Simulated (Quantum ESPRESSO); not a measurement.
## How KMgF3 (Pm-3m) screens a charge (Quantum ESPRESSO)

Aim: the relaxed cell of KMgF3 (Pm-3m) and its electronic and static dielectric tensors, which screen a charged defect from its periodic copies.

Calculated with Quantum ESPRESSO 7.5; Quantum ESPRESSO plane-wave DFT, PBEsol, GBRV 1.5 PBEsol potentials.

### 1. Set-up

The structure is cubic, space group Pm-3m (No. 221). The conventional cell has a = 3.978 Å, b = 3.978 Å, c = 3.978 Å, α = 90.00°, β = 90.00°, γ = 90.00°. Nearest to K lie 12 F at 2.81 Å. Nearest to Mg lie 6 F at 1.99 Å. Nearest to F lie 2 Mg at 1.99 Å and 4 K at 2.81 Å. Farther neighbours and most contacts between anions are not listed.

### 2. Relaxing cell and atoms

Linear response needs a structure at rest, so cell and atoms are relaxed first, and a last SCF run takes the basis of the final cell.

Contents of pw.in:

```
&CONTROL
  calculation = 'vc-relax'
  prefix = 'pwscf'
  outdir = './tmp'
  pseudo_dir = './pseudo'
  tprnfor = .true.
  tstress = .true.
  disk_io = 'low'
  nstep = 70
  forc_conv_thr = 0.00019
  etot_conv_thr = 0.0001
/
&SYSTEM
  ibrav = 0
  nat = 5
  ntyp = 3
  ecutwfc = 40
  ecutrho = 324
  nbnd = 24
  occupations = 'fixed'
/
&ELECTRONS
  conv_thr = 5d-09
  electron_maxstep = 100
  mixing_beta = 0.5
/
&IONS
  ion_dynamics = 'bfgs'
/
&CELL
  press_conv_thr = 0.3
/
ATOMIC_SPECIES
K     39.0983 k_pbesol_v1.4.uspp.F.UPF
Mg    24.3050 mg_pbesol_v1.4.uspp.F.UPF
F     18.9984 f_pbesol_v1.4.uspp.F.UPF
CELL_PARAMETERS angstrom
   3.9784682000    0.0000000000    0.0000000000
   0.0000000000    3.9784682000    0.0000000000
   0.0000000000    0.0000000000    3.9784682000
ATOMIC_POSITIONS crystal
K      0.5000000000    0.5000000000    0.5000000000
Mg     0.0000000000    0.0000000000    0.0000000000
F      0.0000000000    0.5000000000    0.0000000000
F      0.0000000000    0.0000000000    0.5000000000
F      0.5000000000    0.0000000000    0.0000000000
K_POINTS automatic
7 7 7 0 0 0
```

Run with:

```console
$ OMP_NUM_THREADS=1 mpirun -n 4 pw.x -nk 4 -in pw.in > pw.out
```

The log of the run:

```text
[shortened: banners, details of potentials and solvers, and blank lines are left out]
     Message from routine setup:
     using ibrav=0 with symmetry is DISCOURAGED, use correct ibrav instead
     K-points division:     npool     =       4
     G-vector sticks info
     bravais-lattice index     =            0
     lattice parameter (alat)  =       7.5182  a.u.
     unit-cell volume          =     424.9563 (a.u.)^3
     number of atoms/cell      =            5
     number of atomic types    =            3
     number of electrons       =        40.00
     number of Kohn-Sham states=           24
     kinetic-energy cutoff     =      40.0000  Ry
     charge density cutoff     =     324.0000  Ry
     scf convergence threshold =      5.0E-09
     mixing beta               =       0.5000
     number of iterations used =            8  plain     mixing
     energy convergence thresh.=      1.0E-04
     force convergence thresh. =      1.9E-04
     press convergence thresh. =      3.0E-01
     Exchange-correlation= SLA  PW   PSX  PSC
                           (   1   4  10   8   0   0   0)
     nstep                     =           70
     crystal axes: (cart. coord. in units of alat)
               a(1) = (   1.000000   0.000000   0.000000 )
               a(2) = (   0.000000   1.000000   0.000000 )
               a(3) = (   0.000000   0.000000   1.000000 )
     PseudoPot. # 1 for K  read from file:
     k_pbesol_v1.4.uspp.F.UPF
     Pseudo is Ultrasoft + core correction, Zval =  9.0
[...]
PseudoPot. # 2 for Mg read from file:
     mg_pbesol_v1.4.uspp.F.UPF
     Pseudo is Ultrasoft, Zval = 10.0
[...]
PseudoPot. # 3 for F  read from file:
     f_pbesol_v1.4.uspp.F.UPF
     Pseudo is Ultrasoft, Zval =  7.0
     atomic species   valence    mass     pseudopotential
     K                 9.00    39.09830     K ( 1.00)
     Mg               10.00    24.30500     Mg( 1.00)
     F                 7.00    18.99840     F ( 1.00)
     48 Sym. Ops., with inversion, found
     site n.     atom                  positions (alat units)
         1        K      tau(   1) = (   0.5000000   0.5000000   0.5000000  )
         2        Mg     tau(   2) = (   0.0000000   0.0000000   0.0000000  )
[...]
number of k points=    20
                       cart. coord. in units 2pi/alat
        k(    1) = (   0.0000000   0.0000000   0.0000000), wk =   0.0058309
        k(    2) = (   0.0000000   0.0000000   0.1428571), wk =   0.0349854
[...]
Dense  grid:    41851 G-vectors     FFT dimensions: (  45,  45,  45)
     Smooth grid:    14531 G-vectors     FFT dimensions: (  32,  32,  32)
     starting charge      39.1961, renormalised to      40.0000
     Self-consistent Calculation
     iteration #  1     ecut=    40.00 Ry     beta= 0.50
     total energy              =    -328.24483078 Ry
     estimated scf accuracy    <       0.28289601 Ry
     iteration #  2     ecut=    40.00 Ry     beta= 0.50
[...]
total energy              =    -328.31249281 Ry
     estimated scf accuracy    <       0.00000003 Ry
     iteration #  8     ecut=    40.00 Ry     beta= 0.50
[...]
k = 0.0000 0.0000 0.0000 (  1839 PWs)   bands (ev):
   -67.6381 -34.6176 -34.6176 -34.6176 -22.7444 -17.2980 -16.6250 -16.6250
    -6.3032  -6.3032  -6.3032   0.2778   0.2778   0.2778   2.0854   2.0854
[...]
k = 0.0000 0.0000 0.1429 (  1823 PWs)   bands (ev):
   -67.6381 -34.6191 -34.6176 -34.6176 -22.7386 -17.2741 -16.6506 -16.6233
    -6.2996  -6.2916  -6.2916   0.2917   0.3011   0.3011   2.0351   2.0418
[...]
[... the bands of further k-points are left out ...]
     highest occupied, lowest unoccupied level (ev):     2.6911    9.8981
!    total energy              =    -328.31249290 Ry
     estimated scf accuracy    <          1.4E-09 Ry
[...]
convergence has been achieved in   8 iterations
     Forces acting on atoms (cartesian axes, Ry/au):
     atom    1 type  1   force =     0.00000000    0.00000000    0.00000000
     atom    2 type  2   force =     0.00000000    0.00000000    0.00000000
[...]
Total force =     0.000000     Total SCF correction =     0.000000
          total   stress  (Ry/bohr**3)                   (kbar)     P=       -2.63
  -0.00001791   0.00000000   0.00000000           -2.63        0.00        0.00
   0.00000000  -0.00001791   0.00000000            0.00       -2.63        0.00
[...]
number of scf cycles    =   1
     number of bfgs steps    =   0
     enthalpy           new  =    -328.3124929049 Ry
     new trust radius        =       0.0018459748 bohr
[...]
new unit-cell volume =    424.38575 a.u.^3 (    62.88748 Ang^3 )
[...]
CELL_PARAMETERS (angstrom)
   3.976686890   0.000000000   0.000000000
   0.000000000   3.976686890   0.000000000
[...]
ATOMIC_POSITIONS (crystal)
K                0.5000000000        0.5000000000        0.5000000000
Mg               0.0000000000        0.0000000000        0.0000000000
[...]
Self-consistent Calculation
[...]
k = 0.0000 0.0000 0.0000 (  1839 PWs)   bands (ev):
[...]
k = 0.0000 0.0000 0.1430 (  1823 PWs)   bands (ev):
[...]
[... the bands of further k-points are left out ...]
     highest occupied, lowest unoccupied level (ev):     2.7194    9.9489
!    total energy              =    -328.31250497 Ry
[...]
convergence has been achieved in   5 iterations
     Forces acting on atoms (cartesian axes, Ry/au):
[...]
Total force =     0.000000     Total SCF correction =     0.000000
          total   stress  (Ry/bohr**3)                   (kbar)     P=       -0.14
[...]
bfgs converged in   3 scf cycles and   2 bfgs steps
[...]
End of BFGS Geometry Optimization
     Final enthalpy           =    -328.3125049723 Ry
[...]
new unit-cell volume =    423.68178 a.u.^3 (    62.78316 Ang^3 )
[...]
CELL_PARAMETERS (angstrom)
[...]
ATOMIC_POSITIONS (crystal)
[...]
Self-consistent Calculation
[...]
c_bands:  1 eigenvalues not converged
     c_bands:  1 eigenvalues not converged
     c_bands:  1 eigenvalues not converged
     c_bands:  1 eigenvalues not converged
     c_bands:  1 eigenvalues not converged
[...]
End of self-consistent calculation
          k = 0.0000 0.0000 0.0000 (  1839 PWs)   bands (ev):
   -67.5954 -34.5754 -34.5754 -34.5754 -22.7102 -17.2775 -16.6006 -16.6006
    -6.2696  -6.2696  -6.2696   0.3001   0.3001   0.3001   2.1108   2.1108
[...]
k = 0.0000 0.0000 0.1430 (  1811 PWs)   bands (ev):
   -67.5954 -34.5769 -34.5754 -34.5754 -22.7042 -17.2536 -16.6263 -16.5988
    -6.2656  -6.2575  -6.2575   0.3138   0.3233   0.3233   2.0602   2.0671
[...]
[... the bands of further k-points are left out ...]
     highest occupied, lowest unoccupied level (ev):     2.7195    9.9489
!    total energy              =    -328.31238506 Ry
[...]
The total energy is the sum of the following terms:
     one-electron contribution =    -181.04567491 Ry
     hartree contribution      =     106.95209509 Ry
     xc contribution           =     -53.60770803 Ry
     ewald contribution        =    -200.61109722 Ry
     convergence has been achieved in  12 iterations
     Forces acting on atoms (cartesian axes, Ry/au):
     atom    1 type  1   force =     0.00000000    0.00000000    0.00000000
     atom    2 type  2   force =     0.00000000    0.00000000    0.00000000
[...]
Total force =     0.000000     Total SCF correction =     0.000000
          total   stress  (Ry/bohr**3)                   (kbar)     P=       -0.48
  -0.00000325   0.00000000   0.00000000           -0.48        0.00        0.00
   0.00000000  -0.00000325   0.00000000            0.00       -0.48        0.00
[...]
JOB DONE.
```

It took 19 s on 4 MPI ranks of Arm Neoverse V1, shared host; peak memory 0.44 GiB.

The volume goes from 62.97 to 62.78 Å³, a change of -0.3 %.

### 3. Response to a field and to displacements

After an SCF run on the relaxed cell, ph.x solves the response to a uniform field (electronic tensor, Born charges) and to each displacement at the zone centre; dynmat.x imposes the sum rule and adds the polar modes' share, which gives the static tensor.

Contents of pw.in:

```
&CONTROL
  calculation = 'scf'
  prefix = 'pwscf'
  outdir = './tmp'
  pseudo_dir = './pseudo'
  tprnfor = .true.
  disk_io = 'low'
/
&SYSTEM
  ibrav = 0
  nat = 5
  ntyp = 3
  ecutwfc = 40
  ecutrho = 324
  nbnd = 24
  occupations = 'fixed'
/
&ELECTRONS
  conv_thr = 5d-09
  electron_maxstep = 100
  mixing_beta = 0.5
/
ATOMIC_SPECIES
K     39.0983 k_pbesol_v1.4.uspp.F.UPF
Mg    24.3050 mg_pbesol_v1.4.uspp.F.UPF
F     18.9984 f_pbesol_v1.4.uspp.F.UPF
CELL_PARAMETERS angstrom
   3.9744868392    0.0000000000    0.0000000000
   0.0000000000    3.9744868392    0.0000000000
   0.0000000000    0.0000000000    3.9744868392
ATOMIC_POSITIONS crystal
K      0.5000000000    0.5000000000    0.5000000000
Mg     0.0000000000    0.0000000000    0.0000000000
F      0.0000000000    0.5000000000    0.0000000000
F      0.0000000000    0.0000000000    0.5000000000
F      0.5000000000    0.0000000000    0.0000000000
K_POINTS automatic
6 6 6 0 0 0
```

Contents of ph.in:

```
dielectric tensors
&INPUTPH
  prefix = 'pwscf'
  outdir = './tmp'
  tr2_ph = 1d-15
  epsil = .true.
  trans = .true.
  fildyn = 'dyn'
  alpha_mix(1) = 0.5
/
0.0 0.0 0.0
```

Contents of dynmat.in:

```
&INPUT
  fildyn = 'dyn'
  asr = 'crystal'
  lperm = .true.
/
```

Run with:

```console
$ OMP_NUM_THREADS=1 mpirun -n 4 pw.x -nk 4 -in pw.in > pw.out
$ OMP_NUM_THREADS=1 mpirun -n 4 ph.x -nk 4 -in ph.in > ph.out
$ OMP_NUM_THREADS=1 dynmat.x -in dynmat.in > dynmat.out
```

The log of the run:

```text
[shortened: banners, details of potentials and solvers, and blank lines are left out]
[banner, memory and clock lines left out]
     ./tmp/pwscf.save/
     IMPORTANT: XC functional enforced from input :
     Exchange-correlation= PBESOL
                           (   1   4  10   8   0   0   0)
     Any further DFT definition will be discarded
     Please, verify this is what you really want
     G-vector sticks info
     Number and degeneracy of irreps per q-point
       N         xq(1)         xq(2)         xq(3)   N irreps
       1   0.000000000   0.000000000   0.000000000       5
        3   3   3   3   3
     Calculation of q =    0.0000000   0.0000000   0.0000000
     dielectric tensors
     bravais-lattice index     =            0
     lattice parameter (alat)  =       7.5107  a.u.
     unit-cell volume          =     423.6818 (a.u.)^3
     number of atoms/cell      =            5
     number of atomic types    =            3
     kinetic-energy cut-off    =      40.0000  Ry
     charge density cut-off    =     324.0000  Ry
     convergence threshold     =      1.0E-15
     beta                      =       0.5000
     number of iterations used =            4
     Exchange-correlation= PBESOL
                           (   1   4  10   8   0   0   0)
     crystal axes: (cart. coord. in units of alat)
               a(1) = (  1.0000  0.0000  0.0000 )
               a(2) = (  0.0000  1.0000  0.0000 )
               a(3) = (  0.0000  0.0000  1.0000 )
     Atoms inside the unit cell:
     site n.  atom      mass           positions (alat units)
        1  K      39.0983   tau(    1) = (    0.50000    0.50000    0.50000  )
        2  Mg     24.3050   tau(    2) = (    0.00000    0.00000    0.00000  )
        3  F      18.9984   tau(    3) = (    0.00000    0.50000    0.00000  )
        4  F      18.9984   tau(    4) = (    0.00000    0.00000    0.50000  )
        5  F      18.9984   tau(    5) = (    0.50000    0.00000    0.00000  )
     Computing dynamical matrix for
                    q = (   0.0000000   0.0000000   0.0000000 )
     49 Sym.Ops. (with q -> -q+G )
     G cutoff =  462.9618  (  41851 G-vectors)     FFT grid: ( 45, 45, 45)
     G cutoff =  228.6231  (  14411 G-vectors)  smooth grid: ( 32, 32, 32)
     number of k points=    20
                       cart. coord. in units 2pi/alat
        k(    1) = (   0.0000000   0.0000000   0.0000000), wk =   0.0092593
[... left out ...]
     PseudoPot. # 1 for K  read from file:
     k_pbesol_v1.4.uspp.F.UPF
     Pseudo is Ultrasoft + core correction, Zval =  9.0
[...]
PseudoPot. # 2 for Mg read from file:
     mg_pbesol_v1.4.uspp.F.UPF
     Pseudo is Ultrasoft, Zval = 10.0
[...]
PseudoPot. # 3 for F  read from file:
     f_pbesol_v1.4.uspp.F.UPF
     Pseudo is Ultrasoft, Zval =  7.0
     Mode symmetry, O_h (m-3m)  point group:
     Electric field:
     Dielectric constant
     Born effective charges as d Force / d E
     Atomic displacements:
     There are    5 irreducible representations
     Representation     1      3 modes -  To be done
     Representation     2      3 modes -  To be done
     Representation     3      3 modes -  To be done
[... left out ...]
           atom    3  F     Mean Z*:       -1.05891
      Ex  (       -0.95661        0.00000        0.00000 )
      Ey  (        0.00000       -1.26351        0.00000 )
      Ez  (        0.00000        0.00000       -0.95661 )
           atom    4  F     Mean Z*:       -1.05891
      Ex  (       -0.95661        0.00000        0.00000 )
      Ey  (        0.00000       -0.95661        0.00000 )
      Ez  (        0.00000        0.00000       -1.26351 )
           atom    5  F     Mean Z*:       -1.05891
      Ex  (       -1.26351        0.00000        0.00000 )
      Ey  (        0.00000       -0.95661        0.00000 )
      Ez  (        0.00000        0.00000       -0.95661 )
          Effective charges Sum: Mean:       -0.00079
             -0.00079        0.00000        0.00000
[... left out ...]
          Effective charges (d Force / dE) in cartesian axis with asr applied:
           atom    1  K     Mean Z*:        1.17783
      E*x (        1.17783        0.00000        0.00000 )
      E*y (        0.00000        1.17783        0.00000 )
      E*z (        0.00000        0.00000        1.17783 )
           atom    2  Mg    Mean Z*:        1.99843
      E*x (        1.99843        0.00000        0.00000 )
      E*y (        0.00000        1.99843        0.00000 )
      E*z (        0.00000        0.00000        1.99843 )
           atom    3  F     Mean Z*:       -1.05875
      E*x (       -0.95646        0.00000        0.00000 )
      E*y (        0.00000       -1.26335        0.00000 )
      E*z (        0.00000        0.00000       -0.95646 )
           atom    4  F     Mean Z*:       -1.05875
      E*x (       -0.95646        0.00000        0.00000 )
      E*y (        0.00000       -0.95646        0.00000 )
      E*z (        0.00000        0.00000       -1.26335 )
           atom    5  F     Mean Z*:       -1.05875
      E*x (       -1.26335        0.00000        0.00000 )
      E*y (        0.00000       -0.95646        0.00000 )
      E*z (        0.00000        0.00000       -0.95646 )
     Representation #   1 modes #   1   2   3
     Self-consistent Calculation
[... left out ...]
     Self-consistent Calculation
[... left out ...]
          Dielectric constant in cartesian axis
          (       2.117657096       0.000000000       0.000000000 )
          (       0.000000000       2.117657096       0.000000000 )
          (       0.000000000       0.000000000       2.117657096 )
[... left out ...]
     freq (    1) =      -0.466130 [THz] =     -15.548425 [cm-1]
     freq (    2) =      -0.466130 [THz] =     -15.548425 [cm-1]
     freq (    3) =      -0.466130 [THz] =     -15.548425 [cm-1]
     freq (    4) =       4.447401 [THz] =     148.349327 [cm-1]
     freq (    5) =       4.447401 [THz] =     148.349327 [cm-1]
     freq (    6) =       4.447401 [THz] =     148.349327 [cm-1]
     freq (    7) =       5.526635 [THz] =     184.348691 [cm-1]
     freq (    8) =       5.526635 [THz] =     184.348691 [cm-1]
     freq (    9) =       5.526635 [THz] =     184.348691 [cm-1]
     freq (   10) =       8.453720 [THz] =     281.985759 [cm-1]
     freq (   11) =       8.453720 [THz] =     281.985759 [cm-1]
     freq (   12) =       8.453720 [THz] =     281.985759 [cm-1]
     freq (   13) =      14.304742 [THz] =     477.154835 [cm-1]
     freq (   14) =      14.304742 [THz] =     477.154835 [cm-1]
     freq (   15) =      14.304742 [THz] =     477.154835 [cm-1]
[... left out ...]
     freq (   1-   3) =        -15.5  [cm-1]   --> T_1u G_15  G_4- I
     freq (   4-   6) =        148.3  [cm-1]   --> T_1u G_15  G_4- I
     freq (   7-   9) =        184.3  [cm-1]   --> T_2u G_25  G_5-
     freq (  10-  12) =        282.0  [cm-1]   --> T_1u G_15  G_4- I
     freq (  13-  15) =        477.2  [cm-1]   --> T_1u G_15  G_4- I
```

Run time: 3.6 min. Hardware: 4 MPI ranks; peak memory 0.49 GiB.

dynmat.x ends with

```
# mode   [cm-1]    [THz]      IR
    1     -0.00   -0.0000    0.0000
    2     -0.00   -0.0000    0.0000
    3     -0.00   -0.0000    0.0000
    4    148.27    4.4451    1.7751
    5    148.27    4.4451    1.7751
    6    148.27    4.4451    1.7751
    7    184.35    5.5266    0.0000
    8    184.35    5.5266    0.0000
    9    184.35    5.5266    0.0000
   10    281.84    8.4495    3.0546
   11    281.84    8.4495    3.0546
   12    281.84    8.4495    3.0546
   13    477.09   14.3028    3.9399
   14    477.09   14.3028    3.9399
   15    477.09   14.3028    3.9399

Electronic dielectric permittivity tensor (relative, adimensional)
         2.117657    0.000000    0.000000
         0.000000    2.117657    0.000000
         0.000000    0.000000    2.117657

 ... with zone-center polar mode contributions
         6.754901    0.000000   -0.000000
         0.000000    6.754901    0.000000
        -0.000000    0.000000    6.754901
```

Electronic dielectric tensor:

```
2.12 0.00 0.00
0.00 2.12 0.00
0.00 0.00 2.12
```

Static dielectric tensor:

```
6.75 0.00 0.00
0.00 6.75 0.00
0.00 0.00 6.75
```

Optical modes at the zone centre without the long-range field (cm⁻¹): 148, 148, 148, 184, 184, 184, 282, 282, 282, 477, 477, 477.

### 4. Results

```json
{
 "electronic dielectric constant, mean": "2.12",
 "static dielectric constant, mean": "6.75",
 "lowest optical mode": "148 cm⁻¹",
 "highest optical mode without the long-range field": "477 cm⁻¹"
}
```

In words: The electrons alone screen by 2.12 on average and the ions raise this to 6.75, so the ions give 69 % of the static constant. All optical modes are real, so the cell is stable against zone-centre distortions; other wavevectors weren't tested. Before the sum rule the lowest modes stood at -16 cm⁻¹, a measure of the numerical error of soft modes. A semilocal functional tends to give too large an electronic constant, the mesh wasn't converged for it, and all is harmonic and at 0 K.

[Logs are printed without paths, hosts, clocks, repeated set-up lines and the standing remarks that a program may print on its own settings, such as how far it seeks lower states.]

[Hosts, paths, dates, database ids (printed as entryN), source tags and the programs' standing remarks are cut or masked in the printed files.]
